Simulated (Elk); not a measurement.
## Which kernel shows the exciton? All-electron spectra of CsBr (Fm-3m)

Can a cheap TDDFT kernel stand in for the Bethe-Salpeter equation in CsBr (Fm-3m)?

Program: Elk 11.2.3 (patched build). Level of theory: LDA with a scissors shift, linear response and BSE, all-electron APW+lo. Results are calculated unless marked as measured.

Report form: the programs' logs are mostly left out.

## (1) The structure

The structure is cubic, space group Fm-3m (No. 225). Conventional cell: a = 7.322 Å, b = 7.322 Å, c = 7.322 Å, α = 90.00°, β = 90.00°, γ = 90.00°. Nearest to Cs lie 6 Br at 3.66 Å. Br has 6 Cs at 3.66 Å nearest. Farther neighbours and most contacts between anions are not listed.

The cell and positions are those that the Materials Project relaxed with its own functionals (PBE, PBE+U or r2SCAN), kept fixed. This is not the form that CsBr usually takes at ambient conditions. Spin-orbit coupling is left out unless a step names it.

## (2) Ground state

Contents of elk.in:

```
tasks
  0

xctype
  3

rgkmax
  8.5

gmaxvr
  18.0

lmaxapw
  10

lmaxo
  8

nxlo
  2

lorbcnd
  .true.

autolinengy
  .true.

tshift
  .false.

ngridk
  6 6 6

swidth
  0.0005

maxscl
  80

sppath
  './'

avec
  -0.0000000000 6.9183535947 6.9183535947
  6.9183535947 -0.0000000000 6.9183535947
  6.9183535947 6.9183535947 -0.0000000000

atoms
  2
  'Cs.in'
  1
  0.0000000000 0.0000000000 0.0000000000
  'Br.in'
  1
  0.5000000000 0.5000000000 0.5000000000
```

Command:

```bash
$ OMP_NUM_THREADS=4 elk > log
```

It took 15 s on 4 threads of Arm Neoverse V1, shared host; peak memory 0.26 GiB; 43 s of CPU time.

Gap 3.94 eV, least direct gap 3.94 eV on this mesh.

## (3) TB09 potential

The TB09 potential is fitted to give wider gaps than a GGA at the cost of a density functional; the difference of the two least direct gaps sets the scissors shift.

Changes to elk.in since step 2:

```diff
@@ -4,3 +4,3 @@
 xctype
-  3
+  100 208 12
 
@@ -18,9 +18,3 @@
 
-nxlo
-  2
-
 lorbcnd
-  .true.
-
-autolinengy
   .true.
@@ -37,3 +31,12 @@
 maxscl
-  80
+  35
+
+mixtype
+  3
+
+epspot
+  1.e-5
+
+epsengy
+  1.0
```

Command:

```bash
$ OMP_NUM_THREADS=4 elk > log
```

Elapsed: 86 s, on 4 threads; peak memory 0.36 GiB.

Gap 6.71 eV, least direct gap 6.71 eV on this mesh. The potential's own target was not met, but the gap had settled. The shift taken is 2.770 eV.

## (4) Shifted mesh for spectra

Spectra converge faster on a mesh shifted off the symmetry points, so the states are solved again there.

Changes to elk.in since step 3:

```diff
@@ -4,3 +4,3 @@
 xctype
-  100 208 12
+  3
 
@@ -18,3 +18,9 @@
 
+nxlo
+  2
+
 lorbcnd
+  .true.
+
+autolinengy
   .true.
@@ -25,3 +31,3 @@
 ngridk
-  6 6 6
+  2 2 2
 
@@ -31,12 +37,9 @@
 maxscl
-  35
+  80
 
-mixtype
-  3
+vkloff
+  0.05 0.15 0.25
 
-epspot
-  1.e-5
-
-epsengy
-  1.0
+nempty
+  10
```

Command:

```bash
$ OMP_NUM_THREADS=4 elk > log
```

Wall time 11 s (4 threads); peak memory 0.26 GiB.

Gap 4.20 eV, least direct gap 4.20 eV on this mesh.

## (5) Independent particles

The simplest spectrum: a sum over transitions, no local fields.

Changes to elk.in since step 4:

```diff
@@ -1,3 +1,4 @@
 tasks
-  0
+  120
+  121
 
@@ -33,8 +34,2 @@
 
-swidth
-  0.0005
-
-maxscl
-  80
-
 vkloff
@@ -44,2 +39,20 @@
   10
+
+swidth
+  0.00551
+
+scissor
+  0.10179
+
+gmaxrf
+  2.5
+
+wplot
+  314 100 0
+  0.0 0.5773
+
+optcomp
+  1 1
+  2 2
+  3 3
```

Command:

```bash
$ OMP_NUM_THREADS=4 elk > log
```

It took 1.5 s on 4 threads; peak memory 0.2 GiB.

ε(0) = 2.51, tallest peak 5.98 at 9.41 eV.

## (6) RPA with local fields

Local fields come in through the Hartree kernel.

Changes to elk.in since step 5:

```diff
@@ -1,4 +1,3 @@
 tasks
-  120
-  121
+  320
 
@@ -47,3 +46,3 @@
 gmaxrf
-  2.5
+  1.5
 
@@ -57,2 +56,5 @@
   3 3
+
+fxctype
+  1
```

Command:

```bash
$ OMP_NUM_THREADS=4 elk > log
```

It took 2.3 s on 4 threads; peak memory 0.23 GiB.

ε(0) = 2.20, tallest peak 4.69 at 9.51 eV.

## (7) Bootstrap kernel

The bootstrap kernel is long-ranged and tied to the screening, and can bind an exciton.

Changes to elk.in since step 6:

```diff
@@ -58,3 +58,3 @@
 fxctype
-  1
+  210
```

Command:

```bash
$ OMP_NUM_THREADS=4 elk > log
```

The job ended after 2.7 s (4 threads; peak memory 0.23 GiB).

ε(0) = 2.60, tallest peak 6.48 at 9.21 eV.

## (8) Adiabatic LDA kernel

A local kernel lacks the 1/q² term that binds excitons in a solid.

Changes to elk.in since step 7:

```diff
@@ -58,3 +58,3 @@
 fxctype
-  210
+  3
```

Command:

```bash
$ OMP_NUM_THREADS=4 elk > log
```

It took 6.9 s on 4 threads; peak memory 0.23 GiB.

ε(0) = 2.30, tallest peak 4.42 at 9.46 eV.

## (9) Inverse dielectric matrix

The static inverse dielectric matrix screens the electron-hole attraction in the next steps.

Changes to elk.in since step 8:

```diff
@@ -1,3 +1,3 @@
 tasks
-  320
+  180
 
@@ -46,3 +46,3 @@
 gmaxrf
-  1.5
+  2.5
 
@@ -56,5 +56,2 @@
   3 3
-
-fxctype
-  3
```

Command:

```bash
$ OMP_NUM_THREADS=4 elk > log
```

Run time: 12 s. Hardware: 4 threads; peak memory 0.23 GiB.

## (10) BSE

Light makes an electron and a hole together. The Bethe-Salpeter equation adds their screened attraction and their exchange, in a window of bands around the gap.

Changes to elk.in since step 9:

```diff
@@ -1,3 +1,5 @@
 tasks
-  180
+  185
+  186
+  187
 
@@ -57,2 +59,8 @@
 
+nvbse
+  3
+
+ncbse
+  3
+
 sppath
```

Command:

```bash
$ OMP_NUM_THREADS=4 elk > log
```

Wall time 3.2 s (4 threads); peak memory 0.23 GiB; 11 s of CPU time.

ε(0) = 1.78, tallest peak 4.92 at 5.15 eV; lowest state 5.152 eV.

The ε₂, BSE has structure finer than the step of the table below, so its rows give means over 0.5 eV, whole bins alone (the curve runs from 0 to 15.7 eV). Peaks (eV: height): 5.15: 4.92, 6.15: 2.46, 7.15: 3.32, 9.11: 1.67.

Broadening 0.15 eV; scissors 2.77 eV from TB09; shifted mesh; transition window only; mean of xx, yy and zz. Limits: finite bands, cutoff and mesh; coarse k mesh; exciton not shown settled in the k mesh. Table of ε₂, BSE by photon energy; means over each step:

```
photon energy (eV)  ε₂, BSE
               0.5  0.00320
               1.0  0.00670
               1.5   0.0109
               2.0   0.0164
               2.5   0.0243
               3.0   0.0369
               3.5   0.0604
               4.0    0.115
               4.5    0.326
               5.0     2.66
               5.5     1.90
               6.0     1.82
               6.5    0.901
               7.0     1.96
               7.5     2.00
               8.0     1.17
               8.5    0.553
               9.0     1.09
               9.5    0.443
              10.0    0.109
              10.5   0.0477
              11.0   0.0298
              11.5   0.0211
              12.0   0.0159
              12.5   0.0124
              13.0   0.0100
              13.5  0.00828
              14.0  0.00695
              14.5  0.00591
              15.0  0.00508
```

## (11) BSE, triplet (no exchange term)

Changes to elk.in since step 10:

```diff
@@ -65,2 +65,5 @@
 
+hxbse
+  .false.
+
 sppath
```

Command:

```bash
$ OMP_NUM_THREADS=4 elk > log
```

Wall time 2.9 s (4 threads); peak memory 0.23 GiB; 9.2 s of CPU time.

The lowest triplet lies at 5.055 eV; without spin-orbit coupling triplets are dark, so no spectrum is read.

## (12) BSE, no direct term

Changes to elk.in since step 11:

```diff
@@ -65,3 +65,3 @@
 
-hxbse
+hdbse
   .false.
```

Command:

```bash
$ OMP_NUM_THREADS=4 elk > log
```

Elapsed: 2 s, on 4 threads; peak memory 0.23 GiB; 6.1 s of CPU time.

ε(0) = 1.55, tallest peak 6.48 at 9.66 eV; lowest state 7.011 eV.

## (13) BSE, fewer transitions

Changes to elk.in since step 12:

```diff
@@ -60,9 +60,6 @@
 nvbse
-  3
+  2
 
 ncbse
-  3
-
-hdbse
-  .false.
+  2
```

Command:

```bash
$ OMP_NUM_THREADS=4 elk > log
```

Wall time 2.6 s (4 threads); peak memory 0.24 GiB.

ε(0) = 1.56, tallest peak 4.14 at 5.20 eV; lowest state 5.174 eV.

## (14) BSE, beyond Tamm-Dancoff

Changes to elk.in since step 13:

```diff
@@ -60,6 +60,9 @@
 nvbse
-  2
+  3
 
 ncbse
-  2
+  3
+
+bsefull
+  .true.
```

Command:

```bash
$ OMP_NUM_THREADS=4 elk > log
```

The job ended after 4 s (4 threads; peak memory 0.23 GiB).

ε(0) = 1.78, tallest peak 4.93 at 5.15 eV; lowest state 5.151 eV.

## (15) BSE, a keyword of another program

Changes to elk.in since step 14:

```diff
@@ -65,4 +65,4 @@
 
-bsefull
-  .true.
+nbandso
+  4
```

Command:

```bash
$ OMP_NUM_THREADS=4 elk > log
```

It took 0.01 s on 4 threads; peak memory 0.05 GiB.

The run stopped with an error after 0.01 s.

The program's words: Error(readinput): invalid block name : nbandso

The fault put into this input: a keyword that this program doesn't know.

## (16) The spectra together

All on the shifted 2×2×2 mesh, broadened by 0.15 eV. Times are wall times on 4 threads of Arm Neoverse V1, shared host, good to a factor of about two. BSE times leave out the screening step.

```
                          level  ε(0)  tallest peak (eV)  height  lowest state (eV)  binding (eV)   time
          independent particles  2.51               9.41    5.98                  -             -  1.5 s
          RPA with local fields  2.20               9.51    4.69                  -             -  2.3 s
               bootstrap kernel  2.60               9.21    6.48                  -             -  2.7 s
           adiabatic LDA kernel  2.30               9.46    4.42                  -             -  6.9 s
                            BSE  1.78               5.15    4.92              5.152         1.820  3.2 s
BSE, triplet (no exchange term)     -                  -       -              5.055         1.917  2.9 s
            BSE, no direct term  1.55               9.66    6.48              7.011        -0.040    2 s
         BSE, fewer transitions  1.56               5.20    4.14              5.174         1.798  2.6 s
       BSE, beyond Tamm-Dancoff  1.78               5.15    4.93              5.151         1.820    4 s
```

## (17) Summary of results

```json
{
  "LDA gap": "3.94 eV",
  "TB09 gap": "6.71 eV (loop not fully converged; the shift rests on it)",
  "lowest exciton, BSE": "5.15 eV (not settled in the k mesh)",
  "kernel nearest to BSE": "bootstrap kernel"
}
```

What this shows: Judged by the weight under ε₂ up to 1 eV above the direct gap, bootstrap kernel comes nearest to BSE (70 % of it); the others hold 38 % (independent particles), 32 % (adiabatic LDA kernel) and 30 % (RPA with local fields). BSE puts the lowest exciton at 5.15 eV, 1.82 eV under the least direct gap on this mesh; one mesh cell's Coulomb term is 2.01 eV, so the binding is not shown settled. Local fields lower ε(0) from 2.51 to 2.20. BSE gives 1.78 from its narrow window of bands, against 1.55 without the direct term. No kernel puts its tallest peak under the direct gap; smaller peaks under it are not judged by this test. The variant «triplet (no exchange term)» moves the lowest state by −0.097 eV. The variant «no direct term» moves the lowest state by +1.860 eV. The variant «fewer transitions» moves the lowest state by +0.022 eV. The variant «beyond Tamm-Dancoff» moves the lowest state by under 1 meV. The mesh is coarse, so peak shapes are jagged and only trends between levels carry over. The shifted mesh breaks the symmetry, so axes that should agree can differ.

[Paths, hosts, dates, memory and timing lines, banners, echoed tables and standing remarks are left out of the program output.]

[Logs are printed without paths, hosts, clocks, repeated set-up lines and the standing remarks that a program may print on its own settings, such as how far it seeks lower states.]

[Runs of the session that timed out or met a known fault of the program may be left out.]

[Hosts, paths, dates, database ids (printed as entryN), source tags and the programs' standing remarks are cut or masked in the printed files.]
